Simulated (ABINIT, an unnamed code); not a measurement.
# SrTaNO2 (Pmm2): G0W0 on several meshes in ABINIT, part 2 of 2

Wanted: mesh dependence and cost of G0W0 for SrTaNO2 (Pmm2).

ABINIT 10.8.3; LDA and many-body steps on it, plane waves. Known limits of the many-body steps: not at the basis limit; no spin-orbit coupling; coarse k mesh.

So far. Step 4 (2×2×2): The gap on the mesh goes from 0.71 eV to 1.63 eV, a correction of +0.92 eV. Step 5 (Empty states on the mesh, 4×4×4 mesh, 70 bands): On this mesh the gap is 0.710 eV.

## (6) Screening, 4×4×4 mesh, 64 bands, screening to 114.3 eV

This step: RPA screening on LDA, plane waves, norm-conserving pseudopotentials.

run.abi

```
acell 3*1.0 Angstrom
rprim 
  4.055456000000 0.000000000000 0.000000000000
  0.000000000000 4.097852000000 0.000000000000
  0.000000000000 0.000000000000 4.075672000000
ntypat 4
znucl 38 73 7 8
natom 5
typat 1 2 3 4 4
xred 
  0.000000000000 0.000000000000 0.004458000000
  0.500000000000 0.500000000000 0.511321000000
  0.500000000000 0.000000000000 0.481143000000
  0.000000000000 0.500000000000 0.504843000000
  0.500000000000 0.500000000000 0.998236000000
pp_dirpath "pseudos"
pseudos "Sr.upf, Ta.upf, N.upf, O.upf"
ecut 36
ngkpt 4 4 4
nshiftk 1
shiftk 0 0 0
kptopt 1
chksymbreak 0
istwfk *1
occopt 1
irdwfk 1
optdriver 3
nband 64
ecuteps 4.2
inclvkb 2
awtr 1
symchi 1
indata_prefix "in"
outdata_prefix "out"
tmpdata_prefix "tmp"
```

On the command line:

```sh
$ OMP_NUM_THREADS=1 mpirun -n 4 abinit run.abi > log
```

Numbers of over 12 decimals in the logs are rounded to 6 here.

What it wrote:

```text
.Version 10.8.3 of ABINIT. v10.8.2 released Aug 2026.

 Symmetries : space group Pm m 2 (# 25); Bravais oP (primitive ortho.)
[... echo of the input left out ...]
== DATASET  1 ==================================================================
-   mpi_nproc: 4, omp_nthreads: 1 (-1 if OMP is not activated)

--- !DatasetInfo
iteration_state: {dtset: 1, }
dimensions: {natom: 5, nkpt: 27, mband: 64, nsppol: 1, nspinor: 1, nspden: 1, mpw: 4739, }
cutoff_energies: {ecut:  36.0, pawecutdg:  -1.0, }
electrons: {nelect:   4.00000000E+01, charge:   0.00000000E+00, occopt:   1.00000000E+00, tsmear:   1.00000000E-02, }

 SCREENING: Calculation of the susceptibility and dielectric matrices

 Based on a program developped by R.W. Godby, V. Olevano, G. Onida, and L. Reining.
 Incorporated in ABINIT by V. Olevano, G.-M. Rignanese, and M. Torrent.
.Using double precision arithmetic ; gwpc =  8

[... cell and pseudopotentials left out ...]
--------------------------------------------------------------------------------

 ==== K-mesh for the wavefunctions ====
 Number of points in the irreducible wedge :    27
[... list of points left out ...]
 Together with  4 symmetry operations and time-reversal symmetry
 yields    64 points in the full Brillouin Zone.

 ==== Q-mesh for the screening function ====
 Number of points in the irreducible wedge :    27
[... list of points left out ...]
 Together with  4 symmetry operations and time-reversal symmetry
 yields    64 points in the full Brillouin Zone.

 setmesh: FFT mesh size selected  =    27x   27x   27
          total number of points  =        19683

 vcoul_init : cutoff-mode = AUXILIARY_FUNCTION
 q-points for optical limit:   1
     1)      0.000010    0.000020    0.000030

- screening: taking advantage of time-reversal symmetry
- Maximum band index for partially occupied states nbvw = 20
- Remaining bands to be divided among processors   nbcw = 44
- Number of bands treated by each node ~11

 Number of electrons calculated from density =   40.0000; Expected =   40.0000
 average of density, n =  0.087512
 r_s =    1.3973
 omega_plasma =   28.5358 [eV]

 calculating chi0 at frequencies [eV] :
  1    0.000000E+00    0.000000E+00
  2    0.000000E+00    2.853578E+01

--------------------------------------------------------------------------------
  q-point number  1        q = ( 0.000000, 0.000000, 0.000000) [r.l.u.]
--------------------------------------------------------------------------------
[... chi0 elements left out ...]
 For q-point:  0.000010 0.000020 0.000030
  dielectric constant =  10.0077
  dielectric constant without local fields =  10.6846

  Average fulfillment of the sum rule on Im[epsilon] for q-point    1 :     47.14  [%]
[... wings left out ...]
  q-point number  2        q = ( 0.250000, 0.000000, 0.000000) [r.l.u.]
--------------------------------------------------------------------------------
[... chi0 elements left out ...]
  Average fulfillment of the sum rule on Im[epsilon] for q-point    2 :     68.34  [%]

 [... 25 further q-points ...]
```

Numbers from this step:

```yaml
eps_infinity_with_local_fields_on_this_mesh_along_the_program_s_q_direction: 10.01
the_same_without_local_fields: 10.68
plasma_frequency: 28.54 eV
plane_waves_in_the_screening_matrix: 179
```

## (7) 4×4×4

This step: G0W0 on LDA, plane waves, norm-conserving pseudopotentials.

run.abi, as its differences from that of step 6:

```diff
@@ -26,8 +26,17 @@
 irdwfk 1
-optdriver 3
+optdriver 4
 nband 64
+gwcalctyp 0
+ecutsigx 36
+symsigma 1
+nkptgw 2
+kptgw 
+  0.0000000000 0.0000000000 0.5000000000
+  0.0000000000 0.0000000000 0.0000000000
+bdgw 
+  19 22
+  19 22
 ecuteps 4.2
-inclvkb 2
-awtr 1
-symchi 1
+irdscr 1
+ppmodel 1
 indata_prefix "in"
```

What it wrote:

```text
.Version 10.8.3 of ABINIT. v10.8.2 released Aug 2026.

 Symmetries : space group Pm m 2 (# 25); Bravais oP (primitive ortho.)
[... echo of the input left out ...]
== DATASET  1 ==================================================================
-   mpi_nproc: 4, omp_nthreads: 1 (-1 if OMP is not activated)

--- !DatasetInfo
iteration_state: {dtset: 1, }
dimensions: {natom: 5, nkpt: 27, mband: 64, nsppol: 1, nspinor: 1, nspden: 1, mpw: 4739, }
cutoff_energies: {ecut:  36.0, pawecutdg:  -1.0, }
electrons: {nelect:   4.00000000E+01, charge:   0.00000000E+00, occopt:   1.00000000E+00, tsmear:   1.00000000E-02, }

 SIGMA: Calculation of the GW corrections

 Based on a program developped by R.W. Godby, V. Olevano, G. Onida, and L. Reining.
 Incorporated in ABINIT by V. Olevano, G.-M. Rignanese, and M. Torrent.
.Using double precision arithmetic ; gwpc =  8

[... cell and pseudopotentials left out ...]
--------------------------------------------------------------------------------

 ==== K-mesh for the wavefunctions ====
 Number of points in the irreducible wedge :    27
[... list of points left out ...]
 Together with  4 symmetry operations and time-reversal symmetry
 yields    64 points in the full Brillouin Zone.

 ==== Q-mesh for screening function ====
 Number of points in the irreducible wedge :    27
[... list of points left out ...]
 Together with  4 symmetry operations and time-reversal symmetry
 yields    64 points in the full Brillouin Zone.

 vcoul_init : cutoff-mode = AUXILIARY_FUNCTION
 q-points for optical limit:   1
     1)      0.000010    0.000020    0.000030
 setmesh: FFT mesh size selected  =    45x   45x   45
          total number of points  =        91125

 Number of electrons calculated from density =   40.0000; Expected =   40.0000
[...]
number of omega for Sigma on real axis              0
 max omega for Sigma on real axis  [eV]           0.00
 zcut for avoiding poles [eV]                     0.10

 EPSILON^-1 parameters (SCR file):
 dimension of the eps^-1 matrix on file            179
 dimension of the eps^-1 matrix used               179
 number of plane-waves for wavefunctions          4729
 number of bands                                    64
 number of q-points in IBZ                          27
 number of frequencies                               2
 number of real frequencies                          1
 number of imag frequencies                          1

 matrix elements of self-energy operator (all in [eV])

 Perturbative Calculation

--- !SelfEnergy_ee
iteration_state: {dtset: 1, }
kpoint     : [   0.000,    0.000,    0.500, ]
spin       : 1
KS_gap     :    1.137
QP_gap     :    2.326
Delta_QP_KS:    1.189
data: !SigmaeeData |
     Band     E0 <VxcDFT>   SigX SigC(E0)      Z dSigC/dE  Sig(E)    E-E0       E
       19   7.064 -16.002 -19.232   3.597   0.778  -0.285 -15.717   0.285   7.349
       20   7.802 -18.049 -21.875   4.303   0.781  -0.281 -17.676   0.373   8.175
       21   8.939 -14.990  -9.645  -3.431   0.816  -0.225 -13.428   1.562  10.501
[...]
--- !SelfEnergy_ee
iteration_state: {dtset: 1, }
kpoint     : [   0.000,    0.000,    0.000, ]
spin       : 1
KS_gap     :    0.902
QP_gap     :    1.928
Delta_QP_KS:    1.026
data: !SigmaeeData |
     Band     E0 <VxcDFT>   SigX SigC(E0)      Z dSigC/dE  Sig(E)    E-E0       E
[...]
21   8.513 -14.615  -9.056  -3.663   0.817  -0.223 -13.065   1.550  10.062
       22   8.638 -14.540  -9.364  -3.332   0.819  -0.220 -13.029   1.511  10.149

== END DATASET(S) ==============================================================
================================================================================

 -outvars: echo values of variables after computation  --------
           etotal      0.0000000000E+00
            nband          64
             nkpt          27
          spgroup          25
 [... the other variables as echoed above ...]

 Calculation completed.
```

This step gave:

```yaml
g0w0_gap_on_the_points_computed: 1.887 eV
starting_gap_on_the_mesh: 0.7105 eV
k_of_the_valence_top: 0, 0, 0.5
k_of_the_conduction_bottom: 0, 0, 0
z_at_the_valence_top: 0.781
z_at_the_conduction_bottom: 0.817
least_direct_g0w0_gap_on_the_computed_points: 1.928 eV
```

Against G0W0 in ABINIT (2×2×2 mesh, 64 bands, screening to 114.3 eV, Godby-Needs plasmon pole), the gap moves by +0.258 eV.

## (8) The runs together

```csv
run,mesh,bands,screening cutoff (eV),DFT gap (eV),gap on the mesh (eV),direct (eV),ε∞ used
2×2×2,2×2×2,64,114.3,0.710,1.629,1.755,24.37
4×4×4,4×4×4,64,114.3,0.710,1.887,1.928,10.01
```

## (9) Outcome

```
2×2×2        : 1.629 eV
4×4×4        : 1.887 eV
known limits : not at the basis limit; no spin-orbit coupling; coarse k mesh
```

What this shows: 4×4×4: +0.258 eV against 2×2×2. Bands and cutoff are finite, so the gap is not at the basis limit. The miss can reach some tenths of an eV and take either sign; the mesh is an error of its own. In the G0W0 runs levels were corrected at 2 k points alone, so a gap called «on the mesh» is the least over those, and an edge elsewhere would be missed. The 2×2×2 mesh is coarse for this cell, which bears on the long-range parts of exchange and screening. The many-body steps are scalar-relativistic: spin-orbit coupling is not in them.

[Paths, hosts, dates, memory and timing lines, banners, echoed tables and standing remarks are left out of the program output.]

[Logs are printed without paths, hosts, clocks, repeated set-up lines and the standing remarks that a program may print on its own settings, such as how far it seeks lower states.]

[Runs of the session that timed out or met a known fault of the program may be left out.]

[Hosts, paths, dates, database ids (printed as entryN), source tags and the programs' standing remarks are cut or masked in the printed files.]

[G0W0 gaps are taken among the corrected bands and points alone; a level outside them can change the order at an edge.]

[Where the unnamed code stands beside ABINIT at settings called matched, ABINIT's density can come from a denser mesh and the files from another edition; pairs whose starting gaps differed by over 0.03 eV were left out, so agreement reads better than it is.]
